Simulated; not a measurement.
**PbSe (Clausthalite, Fm-3m) under biaxial strain in the (111) plane**

Wanted: the shifts of the zone-centre modes of PbSe (Clausthalite, Fm-3m) with strain.

Program: an electronic-structure code. Level of theory: DFT LDA, scalar-relativistic, plane waves, PAW; PAW set soft_1. Results are calculated unless marked as measured.

## (1) Starting point

The structure is cubic, space group Fm-3m (No. 225). The conventional cell has a = 6.121 Å, b = 6.121 Å, c = 6.121 Å, α = 90.00°, β = 90.00°, γ = 90.00°. Se has 6 Pb at 3.06 Å nearest. Nearest to Pb lie 6 Se at 3.06 Å. Farther neighbours and most contacts between anions are not listed.

## (2) Relaxation

The cell and atoms are relaxed, since residual forces and stress would shift the frequencies.

File input.yaml:

```yaml
crystal:
  lattice:
    - [0.0, 3.06065, 3.06065]
    - [3.06065, 0.0, 3.06065]
    - [3.06065, 3.06065, 0.0]
  atoms:
    - { symbol: Se, position: [0.5, 0.5, 0.5] }
    - { symbol: Pb, position: [0.0, 0.0, 0.0] }
kpoints:
  mp_grid: { grid: [10, 10, 10] }
hamiltonian:
  xc: lda
  pseudopotentials: { kind: paw, paw: { folder: soft_1 }, xc_functional: pbe }
scf:
  occupations: { method: gaussian, width: 0.01 }
output:
  forces: true
  stress: true
  eigenvalues: true
relax:
  adjacent_minimum: "off"
  f_tol: 0.005
  max_steps: 80
  cell: { stress_tol: 0.05 }
```

Launch:

```sh
$ dft run input.yaml --threads 4 --pin off --max-ram 10240MiB --backend cpu --events-out ev --progress --plain --runs-dir out
```

Numbers of over 12 decimals in the logs are rounded to 6 here.

The log of the run:

```text
Engine: dft, x86_64-unknown-linux-gnu
Pseudopotentials: kind: paw
Pseudopotential: Se, paw, valence charge 16, recommended cutoff 420 eV (normal), soft_1/Se.paw
Pseudopotential: Pb, paw, valence charge 14, recommended cutoff 420 eV (normal), soft_1/Pb.paw
Functional definition: SPW92
  exchange = slater_x
  correlation = pw_c
Crystal: 2 atoms, lattice volume = 57.342 Å³
Basis set: ecut = 420 eV, 1139 PW (Γ)
Bands: 19, of which v1, the nominal top of the filled ones, is band 15 counted from 1 (14 counted from 0)
Symmetry: 48 space group operations
Space group: Fm-3m (ITA 225), of the structure as read, at distance tolerance 3.9e-5 Å
k-points: 47 of 1000
Non-local potential: Se, projectors of the file, l = 0: 2, l = 1: 2, l = 2: 3, l = 3: 1
Non-local potential: Pb, projectors of the file, l = 0: 2, l = 1: 2, l = 2: 2, l = 3: 1
PAW form: soft (Blöchl's): semilocal exchange-correlation on the pseudo side does not see the compensation charge
PAW frozen core: Se, regenerated for the run's functional, and the local potential with it (the file was generated under x = pbe(κ = 0.804, μ = 0.219515), c = pbe(β = 0.066725))
PAW frozen core: Pb, regenerated for the run's functional, and the local potential with it (the file was generated under x = pbe(κ = 0.804, μ = 0.219515), c = pbe(β = 0.066725))
PAW one-centre angular grid: Se, 590 points (default); XC on 64 Gauss nodes
PAW one-centre angular grid: Pb, 590 points (default); XC on 64 Gauss nodes
Initial density: superposition of atomic densities (chi_scale 0.1, normalization cell, long waves kept (reshape's long-wave potential 0.00 eV rms))
Initial wavefunctions: pseudopotential atomic-orbital guess
Functional: x = slater, c = lda
SCF iter   1: F=—  HF=-16988.541381 eV  |F-HF|=—  |Δ(HF+E_count)|=         —  Δρ=2.02e-2  dr2=3.73e-1  ethr=3.10e-3  ⟨swp⟩=6.9  Hψ=4477  notcnv=0
preconditioner: auto → none  [insulator: Δε(μ)=0.396 eV  Ē_g=15.143 eV  σ=0.010 eV  W_gap=1.00  n_scr=14 (ndim 8)  ℏωp=21.9 eV  f_vac=0.000  D(μ)=0.00/eV (n_scr^D=0)  ε∞_Penn≈3.1]
SCF iter   2: F=—  HF=-16988.459046 eV  |F-HF|=—  |Δ(HF+E_count)|=   8.23e-2  Δρ=9.71e-3  dr2=8.27e-2  ethr=1.24e-3  ⟨swp⟩=2.0  Hψ=1438  notcnv=0
SCF iter   3: F=—  HF=-16988.437164 eV  |F-HF|=—  |Δ(HF+E_count)|=   2.19e-2  Δρ=9.03e-4  dr2=3.10e-4  ethr=2.76e-4  ⟨swp⟩=2.5  Hψ=1255  notcnv=0
SCF iter   4: F=—  HF=-16988.436968 eV  |F-HF|=—  |Δ(HF+E_count)|=   1.96e-4  Δρ=2.96e-4  dr2=1.93e-5  ethr=1.03e-6  ⟨swp⟩=2.0  Hψ=2034  notcnv=0
SCF iter   5: F=—  HF=-16988.436966 eV  |F-HF|=—  |Δ(HF+E_count)|=   1.94e-6  Δρ=8.78e-5  dr2=2.52e-6  ethr=6.45e-8  ⟨swp⟩=2.0  Hψ=1598  notcnv=0
SCF iter   6: F=-16988.436965 eV  HF=-16988.436965 eV  |F-HF|=2.28e-8  |Δ(HF+E_count)|=   4.07e-7  Δρ=1.97e-5  dr2=6.30e-8  ethr=3.33e-10  ⟨swp⟩=4.3  Hψ=4691  notcnv=0
SCF 1 converged in 6 iterations: F = -16988.436965 eV  dr2 = 6.30e-8
  greatest PAW one-centre occupation: 1.000 electrons in one spin orbital (limit 2), on the Se atom at site 0 (counted from 0), in its partial waves of l = 2
relax step   1: F+E_penalty+E_count = -16988.43696518 eV  Δ(F+E_penalty+E_count) = +0.000e0 eV  max|allowed force component| = 4.240e-30 eV/Å  Δτ_max = 0.0000 Å  P = -2.100 GPa  Ω = 57.342 Å³  (6 SCF iters, dr2 threshold 1.00e-7 eV, accepted)
Crystal: 2 atoms, lattice volume = 53.999 Å³
Basis set: ecut = 420 eV, 1067 PW (Γ)
Initial density: handed on by an earlier stage of this run
Initial wavefunctions: those handed on with the density
iter 1 solved again at ethr=4.56e-6 eV; its pass at ethr=3.10e-3 eV (dr2=1.37e-3 eV) is discarded
SCF iter   1: F=—  HF=-16988.448495 eV  |F-HF|=—  |Δ(HF+E_count)|=         —  Δρ=1.33e-3  dr2=1.29e-3  ethr=4.56e-6  ⟨swp⟩=2.5  Hψ=6004  notcnv=0
preconditioner: auto → none  [insulator: Δε(μ)=0.017 eV  Ē_g=15.415 eV  σ=0.010 eV  W_gap=0.77  n_scr=14 (ndim 8)  ℏωp=22.6 eV  f_vac=0.009  D(μ)=0.44/eV (n_scr^D=0)  ε∞_Penn≈3.1]
SCF iter   2: F=—  HF=-16988.448202 eV  |F-HF|=—  |Δ(HF+E_count)|=   2.93e-4  Δρ=6.54e-4  dr2=2.88e-4  ethr=4.31e-6  ⟨swp⟩=2.0  Hψ=1108  notcnv=0
SCF iter   3: F=—  HF=-16988.448141 eV  |F-HF|=—  |Δ(HF+E_count)|=   6.18e-5  Δρ=9.21e-5  dr2=2.66e-6  ethr=9.59e-7  ⟨swp⟩=2.0  Hψ=1265  notcnv=0
SCF iter   4: F=—  HF=-16988.448138 eV  |F-HF|=—  |Δ(HF+E_count)|=   2.90e-6  Δρ=3.11e-5  dr2=1.72e-7  ethr=8.88e-9  ⟨swp⟩=2.0  Hψ=1598  notcnv=0
iter 5 did not close the SCF: its close was put off for the readings that it lacked (scf_convergence_deferred on its scf_iter line)
SCF iter   5: F=-16988.448138 eV  HF=-16988.448138 eV  |F-HF|=3.79e-9  |Δ(HF+E_count)|=   2.03e-8  Δρ=3.08e-6  dr2=2.77e-9  ethr=5.72e-10  ⟨swp⟩=2.0  Hψ=1598  notcnv=0
SCF iter   6: F=-16988.448138 eV  HF=-16988.448138 eV  |F-HF|=2.58e-10  |Δ(HF+E_count)|=   1.92e-9  Δρ=8.12e-7  dr2=3.59e-10  ethr=9.23e-12  ⟨swp⟩=1.0  Hψ=2697  notcnv=0
SCF 2 converged in 6 iterations: F = -16988.448138 eV  dr2 = 3.59e-10
relax step   2: F+E_penalty+E_count = -16988.44813767 eV  Δ(F+E_penalty+E_count) = -1.117e-2 eV  max|allowed force component| = 1.972e-29 eV/Å  Δτ_max = 0.0000 Å  P = +1.199 GPa  Ω = 53.999 Å³  energy of the carried Pulay correction = +5.148e-4 eV  (6 SCF iters, dr2 threshold 2.00e-7 eV, accepted)
Crystal: 2 atoms, lattice volume = 55.168 Å³
iter 1 solved again at ethr=8.09e-7 eV; its pass at ethr=3.10e-3 eV (dr2=2.43e-4 eV) is discarded
SCF iter   1: F=—  HF=-16988.452308 eV  |F-HF|=—  |Δ(HF+E_count)|=         —  Δρ=5.00e-4  dr2=1.90e-4  ethr=8.09e-7  ⟨swp⟩=2.5  Hψ=6151  notcnv=0
preconditioner: auto → none  [insulator: Δε(μ)=0.059 eV  Ē_g=15.321 eV  σ=0.010 eV  W_gap=1.00  n_scr=14 (ndim 8)  ℏωp=22.4 eV  f_vac=0.016  D(μ)=0.00/eV (n_scr^D=0)  ε∞_Penn≈3.1]
SCF iter   2: F=—  HF=-16988.452265 eV  |F-HF|=—  |Δ(HF+E_count)|=   4.29e-5  Δρ=2.44e-4  dr2=3.25e-5  ethr=6.34e-7  ⟨swp⟩=2.0  Hψ=1240  notcnv=0
SCF iter   3: F=—  HF=-16988.452261 eV  |F-HF|=—  |Δ(HF+E_count)|=   4.26e-6  Δρ=1.05e-4  dr2=6.91e-6  ethr=1.08e-7  ⟨swp⟩=2.9  Hψ=1590  notcnv=0
SCF iter   4: F=-16988.452260 eV  HF=-16988.452260 eV  |F-HF|=3.82e-10  |Δ(HF+E_count)|=   8.38e-7  Δρ=1.61e-5  dr2=5.73e-8  ethr=6.67e-10  ⟨swp⟩=4.4  Hψ=4208  notcnv=0
SCF 3 converged in 4 iterations: F = -16988.452260 eV  dr2 = 5.73e-8
relax step   3: F+E_penalty+E_count = -16988.45225967 eV  Δ(F+E_penalty+E_count) = -4.122e-3 eV  max|allowed force component| = 1.512e-30 eV/Å  Δτ_max = 0.0000 Å  P = -0.031 GPa  Ω = 55.168 Å³  energy of the carried Pulay correction = +3.297e-4 eV  (4 SCF iters, dr2 threshold 2.00e-7 eV, accepted)
Initial wavefunctions: pseudopotential atomic-orbital guess (no wavefunctions were taken with the density)
iter 1 solved again at ethr=5.82e-8 eV; its pass at ethr=3.10e-3 eV (dr2=1.74e-5 eV) is discarded
SCF iter   1: F=—  HF=-16988.451942 eV  |F-HF|=—  |Δ(HF+E_count)|=         —  Δρ=4.30e-5  dr2=1.65e-7  ethr=5.82e-8  ⟨swp⟩=3.5  Hψ=7317  notcnv=0
preconditioner: auto → none  [insulator: Δε(μ)=0.058 eV  Ē_g=15.325 eV  σ=0.010 eV  W_gap=1.00  n_scr=14 (ndim 8)  ℏωp=22.4 eV  f_vac=0.016  D(μ)=0.00/eV (n_scr^D=0)  ε∞_Penn≈3.1]
SCF iter   2: F=—  HF=-16988.451942 eV  |F-HF|=—  |Δ(HF+E_count)|=   3.83e-7  Δρ=2.13e-5  dr2=3.99e-8  ethr=5.49e-10  ⟨swp⟩=2.0  Hψ=1595  notcnv=0
SCF iter   3: F=—  HF=-16988.451942 eV  |F-HF|=—  |Δ(HF+E_count)|=   3.04e-8  Δρ=4.88e-6  dr2=8.13e-9  ethr=1.33e-10  ⟨swp⟩=2.1  Hψ=1113  notcnv=0
SCF iter   4: F=—  HF=-16988.451942 eV  |F-HF|=—  |Δ(HF+E_count)|=  6.33e-10  Δρ=1.29e-6  dr2=1.03e-9  ethr=2.71e-11  ⟨swp⟩=2.8  Hψ=1532  notcnv=0
SCF iter   5: F=-16988.451942 eV  HF=-16988.451942 eV  |F-HF|=1.09e-11  |Δ(HF+E_count)|=  3.06e-10  Δρ=2.67e-7  dr2=1.83e-11  ethr=1.00e-12  ⟨swp⟩=4.9  Hψ=4870  notcnv=0
SCF 4 converged in 5 iterations: F = -16988.451942 eV  dr2 = 1.83e-11
relax step   4: F+E_penalty+E_count = -16988.45194164 eV  Δ(F+E_penalty+E_count) = +3.180e-4 eV  max|allowed force component| = 2.627e-30 eV/Å  Δτ_max = 0.0000 Å  P = -0.033 GPa  Ω = 55.168 Å³  stress off target by 3.26e-2 GPa  SCF on the basis re-selected at this cell (its energy is not comparable with the rows above)  (5 SCF iters)
basis re-selected at this cell: Δ(F+E_penalty+E_count) = +3.180e-4 eV, ΔP = -0.001 GPa vs the last step (what re-selecting the basis moved, of the pressure what is left beyond the Pulay correction that the steps carried, after the strain that the cell walked since its last selection, with what the two solves' SCF thresholds leave and, on support functions, any second-order correction that the steps lacked; it is no m [...]
SCF converged after 5 iterations
Free energy (F): -16988.451942 eV
Harris-Foulkes:  -16988.451942 eV  (|F-HF|=1.09e-11)
Internal energy: -16988.451942 eV  (E = F + TS)
E sigma→0 (E₀):  -16988.451942 eV
Fermi energy:    9.288013 eV
--- Per-component energies (eV) ---
  E_band       = -423.557680
  E_kinetic    = 404.605412
  E_local      = -3666.318028  (includes V_loc(G=0)·N_el)
  E_nonlocal   = -40.968611
  E_hartree    = 1786.495416
  E_xc         = -290.401987
  E_vxc        = -230.887854  (∫ρ·V_xc dr)
  E_paw        = -12133.242461  (= ΣΔE_a)
  E_vpaw       = -462.978955  (= ΣTr[D̂ρ^β])
  E_aug_tail   = -0.000354  (compensation charges beyond the density's cutoff)
  E_ewald      = -3050.761064
  E_core_change = 2.139736  (= ΣΔE_core)
  E_smearing   = -0.000000  (= −TS)
  E_closure    = 0.000000  (closes the sum)
  Σ components = -16988.451942   (vs F -16988.451942, Δ=0.00e0)
--- Forces (eV/Å), atoms counted from 1 ---
  atom   1  Se    -0.00000000     0.00000000    -0.00000000
  atom   2  Pb    -0.00000000     0.00000000     0.00000000
  max |Σ_I F_I| component: 5.26e-30 eV/Å
--- Stress (GPa, compression-positive) ---
       -0.032648      -0.000000      -0.000000
       -0.000000      -0.032648      -0.000000
       -0.000000      -0.000000      -0.032648
  P = ⅓ Tr σ = -0.0326 GPa (-0.326 kbar)
--- Band table (eV; the first three rows and the last of 47) ---
  k-point 0: bands = [... 11 lower, 2.8590, 7.2143, 7.2143, 7.2143, 13.9346, 13.9346, 13.9346, 15.6754]
  k-point 1: bands = [... 11 lower, 2.5700, 7.2432, 7.2432, 7.4195, 13.1387, 13.4451, 13.4451, 15.4965]
  k-point 2: bands = [... 11 lower, 1.8774, 7.3292, 7.3292, 7.8706, 11.8747, 12.5163, 12.5163, 15.4695]
  k-point 46: bands = [... 11 lower, 1.0245, 4.4480, 5.0020, 7.9898, 11.4909, 13.7529, 14.5167, 16.2368]
--- Relaxed structure (3 steps of the walk, 3 accepted, 1 SCFs on fresh bases) ---
  F+E_penalty+E_count = -16988.45194164 eV   max|allowed force component| = 2.627e-30 eV/Å   (the final SCF, on the basis selected at the relaxed cell)
  cell:  # Å, volume = 55.1677 Å³
    - [0, 3.021470, 3.021470]
    - [3.021470, 0, 3.021470]
    - [3.021470, 3.021470, 0]
  atoms:
    - { symbol: Se, position: [0.5, 0.5, 0.5] }
    - { symbol: Pb, position: [0, 0, 0] }
```

Wall time 9.1 s (4 threads of AMD EPYC (Zen 3), shared host); peak memory 0.4 GiB.

Step by step:

```csv
step,energy less that of the first step (eV),largest force component (eV/Å),pressure (GPa),volume (Å³)
1,0.0000,0.0000,-2.10,57.34
2,-0.0112,0.0000,1.20,54.00
3,-0.0153,0.0000,-0.03,55.17
4*,-0.0150,0.0000,-0.03,55.17
```

Relaxation steps marked * repeat the geometry before them on a plane-wave basis chosen anew for their cell, so energy and pressure can jump there.

Forces are held to the 48 operations that the run works with; a distortion that breaks them can't arise in this run.

```csv
"conventional cell, symmetrised",before,after,change
a (Å),6.121,6.043,-1.3 %
b (Å),6.121,6.043,-1.3 %
c (Å),6.121,6.043,-1.3 %
volume (Å³/atom),28.67,27.58,-3.8 %
```

Final coordinates:

```
Se Pb
1.0
     0.00000    3.02147    3.02147
     3.02147    0.00000    3.02147
     3.02147    3.02147    0.00000
Se Pb
1 1
Direct
  0.50000 0.50000 0.50000
  0.00000 0.00000 0.00000
```

Numbers from this step:

| Quantity | Value |
| --- | --- |
| pressure | -0.03265 GPa |
| volume per atom | 27.58 Å³ |
| gap on the k-mesh | 0.05845 eV |

In this step the volume went from 28.67 to 27.58 Å³/atom.

## (3) Tight relaxation

Phonons need small forces and stress, so the relaxation is finished with tight tolerances on 12×12×12 k points.

input.yaml, the sections that differ from step 2:

```yaml
crystal:
  lattice:
    - [0.0, 3.0214696028, 3.0214696028]
    - [3.0214696028, 0.0, 3.0214696028]
    - [3.0214696028, 3.0214696028, 0.0]
  atoms:
    - { symbol: Se, position: [0.5, 0.5, 0.5] }
    - { symbol: Pb, position: [0.0, 0.0, 0.0] }
kpoints:
  mp_grid: { grid: [12, 12, 12] }
output:
  forces: true
  stress: true
  eigenvalues: true
  write_density: true
  write_potential: true
  elf: true
  volumetric_format: npy
relax:
  adjacent_minimum: "off"
  f_tol: 0.001
  max_steps: 60
  cell: { stress_tol: 0.01 }
# hamiltonian, scf: as in step 2
```

The log of the run:

```text
[...]
Crystal: 2 atoms, lattice volume = 55.168 Å³
Basis set: ecut = 420 eV, 1067 PW (Γ)
Bands: 19, of which v1, the nominal top of the filled ones, is band 15 counted from 1 (14 counted from 0)
Symmetry: 48 space group operations
[...]
k-points: 72 of 1728
[...]
k-point 71: bands = [... 11 lower, 0.9759, 4.7181, 4.7181, 8.4065, 11.0081, 14.1517, 14.1517, 16.9940]
--- Relaxed structure (3 steps of the walk, 3 accepted, 1 SCFs on fresh bases) ---
[...]
cell:  # Å, volume = 55.1400 Å³
    - [0, 3.020964, 3.020964]
    - [3.020964, 0, 3.020964]
    - [3.020964, 3.020964, 0]
  atoms:
    - { symbol: Se, position: [0.500000, 0.500000, 0.500000] }
    - { symbol: Pb, position: [0, 0, 0] }
[key lines of the parts left out:]
SCF converged after 4 iterations
Free energy (F): -16988.451681 eV
Fermi energy:    9.296223 eV
P = ⅓ Tr σ = -0.0001 GPa (-0.001 kbar)
```

The job ended after 11 s (4 threads; peak memory 0.43 GiB).

Little changed from the start: no atom moved by 0.005 Å and no cell edge by 0.1 %.

Numbers from this step:

- pressure: -8.43e-5 GPa
- volume per atom: 27.57 Å³
- gap on the k-mesh: 0.05652 eV

ELF in the ac plane of the conventional cell at fractional y = 0.000, with atoms of Se and Pb within 0.2 Å of it. It is the smooth field of the valence electrons, not physical close to the nuclei.

Values, 9 rows by 16 columns, each cell a mean:
```
0.16 0.32 0.41 0.27 0.37 0.70 0.74 0.53 0.46 0.67 0.76 0.54 0.25 0.35 0.39 0.21
0.35 0.32 0.24 0.14 0.18 0.41 0.58 0.66 0.67 0.63 0.50 0.26 0.12 0.19 0.29 0.34
0.55 0.50 0.38 0.19 0.10 0.16 0.25 0.31 0.32 0.28 0.20 0.11 0.12 0.29 0.45 0.53
0.61 0.72 0.73 0.50 0.23 0.32 0.41 0.31 0.27 0.37 0.39 0.24 0.33 0.67 0.76 0.66
0.21 0.56 0.77 0.58 0.28 0.38 0.34 0.07 0.03 0.21 0.41 0.29 0.41 0.73 0.70 0.33
0.72 0.75 0.70 0.43 0.19 0.29 0.39 0.37 0.35 0.40 0.35 0.21 0.29 0.60 0.74 0.73
0.42 0.37 0.27 0.13 0.08 0.16 0.26 0.32 0.33 0.29 0.21 0.11 0.09 0.21 0.34 0.41
0.38 0.37 0.30 0.17 0.23 0.52 0.69 0.73 0.73 0.71 0.62 0.36 0.16 0.24 0.35 0.38
0.08 0.25 0.41 0.28 0.40 0.72 0.72 0.42 0.31 0.60 0.76 0.57 0.27 0.37 0.37 0.12
```
Columns run along a (6.0 Å), rows up along c (6.0 Å), edges of the conventional cell, whose origin can differ from the input's. Atoms in or near the plane, at fractional coordinates: Se at (0.50, 0.00), Se at (0.00, 0.50), Pb at (0.00, 0.00), Pb at (0.50, 0.50).

Valence density in the ac plane of the conventional cell at fractional y = 0.000, with atoms of Se and Pb within 0.2 Å of it. It is the smooth field of the valence electrons, not physical close to the nuclei.

Ten steps, logarithmic in the rise over the least value, from '_' (0 e/Å³) to '@' (45 e/Å³), each cell a mean:
```
++==--..__..::++%%##--..____::==++
==--..______..::==--::..____..::==
::..__________........________..::
__________________________________
__________________________________
....__________..::....________....
--::..______..--====::..____..::--
%%++::..__..--==++++==..____..--##
@@**::..__..--++**++==::____..==%%
**==..____..::==++==--..____..::++
::....______..::----..________..::
..____________......____________..
__________________________________
..______________....____________..
--::..______....::::..________..--
++==::______..==**++::..____..--==
**++--..__..::**@@%%--..____::==++
```
Columns run along a (6.0 Å), rows up along c (6.0 Å), edges of the conventional cell, whose origin can differ from the input's. Atoms in or near the plane, at fractional coordinates: Se at (0.50, 0.00), Se at (0.00, 0.50), Pb at (0.00, 0.00), Pb at (0.50, 0.50).

Electrostatic potential energy in the ac plane of the conventional cell at fractional y = 0.000, with atoms of Se and Pb within 0.2 Å of it. With pseudopotentials it is smooth inside the atoms' cores, unlike the true potential.

Values in eV, 9 rows by 16 columns, each cell a mean:
```
-31 -30 -12   6  10   5  -7   0   3  -5  -1   9   9  -2 -25 -31
 -5   1   7  11  12  11   8   4   3   6  10  12  12   9   4  -3
  7   9  11  12  12  11   8   4   3   6   9  11  12  12  10   8
 -2  -6   2  10  10   2 -18 -29 -30 -25  -7   7  11   7  -4  -4
 12   0  -5   8   8  -7 -31 -29 -27 -32 -20   4   9   2  -7  10
 -5  -3   6  11  10   5 -10 -22 -24 -17  -1   9  11   9   0  -5
  8  10  11  12  12  11  10   8   7   9  11  12  12  12  10   9
-15  -8   4  10  12  10   5  -1  -2   2   9  12  11   7  -2 -13
-29 -32 -17   5   9   3  -7   6   9  -3  -4   8   8  -5 -29 -30
```
Columns run along a (6.0 Å; values clipped at the 3rd and 97th percentile), rows up along c (6.0 Å), edges of the conventional cell, whose origin can differ from the input's. Atoms in or near the plane, at fractional coordinates: Se at (0.50, 0.00), Se at (0.00, 0.50), Pb at (0.00, 0.00), Pb at (0.50, 0.50).

The forces vanish by symmetry and the pressure is 0.000 GPa, within the tolerances set. The cell now holds 27.57 Å³/atom.

(Continued in part 2 of 2.)

[Logs are printed without paths, hosts, clocks, repeated set-up lines and the standing remarks that a program may print on its own settings, such as how far it seeks lower states.]

[Hosts, paths, dates, database ids (printed as entryN), source tags and the programs' standing remarks are cut or masked in the printed files.]
